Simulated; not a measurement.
```xyz
8
Lattice="4.408 0.000 0.013 0.000 3.901 0.000 -1.896 0.000 6.079" Properties=species:S:1:pos:R:3 pbc="T T T" subject="LaHO2 (P2_1/m): relaxation for a chemical potential" method="plane-wave PAW DFT, PBEsol; relaxation of a reference phase for chemical potentials; PAW set soft_1" program="unnamed code" settings="cutoff 420 eV, 6×7×5 k-mesh, smearing width 0.01 eV, PAW set soft 1" cost="1 run, 25 s in all on 4 threads of Intel Xeon Platinum 8375C at 2.90GHz (Ice Lake), shared host (the runs of this entry)" formation_energy_from_la_dhcp_h_h2_molecule_and_o_o2_molecule="-2.636 eV/atom" volume_per_atom_start_and_end="13.36 and 13.08 Å³" cell_vectors_at_the_end_lengths="4.408, 3.901, 6.368 Å"
La    0.139    2.926    4.220
La    2.373    0.975    1.872
H    -1.692    0.975    5.667
H     4.205    2.926    0.424
O     0.183    0.975    2.816
O     2.330    2.926    3.276
O    -0.718    0.975    5.724
O     3.231    2.926    0.368
```

[Logs are printed without paths, hosts, clocks, repeated set-up lines and the standing remarks that a program may print on its own settings, such as how far it seeks lower states.]

[Hosts, paths, dates, database ids (printed as entryN), source tags and the programs' standing remarks are cut or masked in the printed files.]
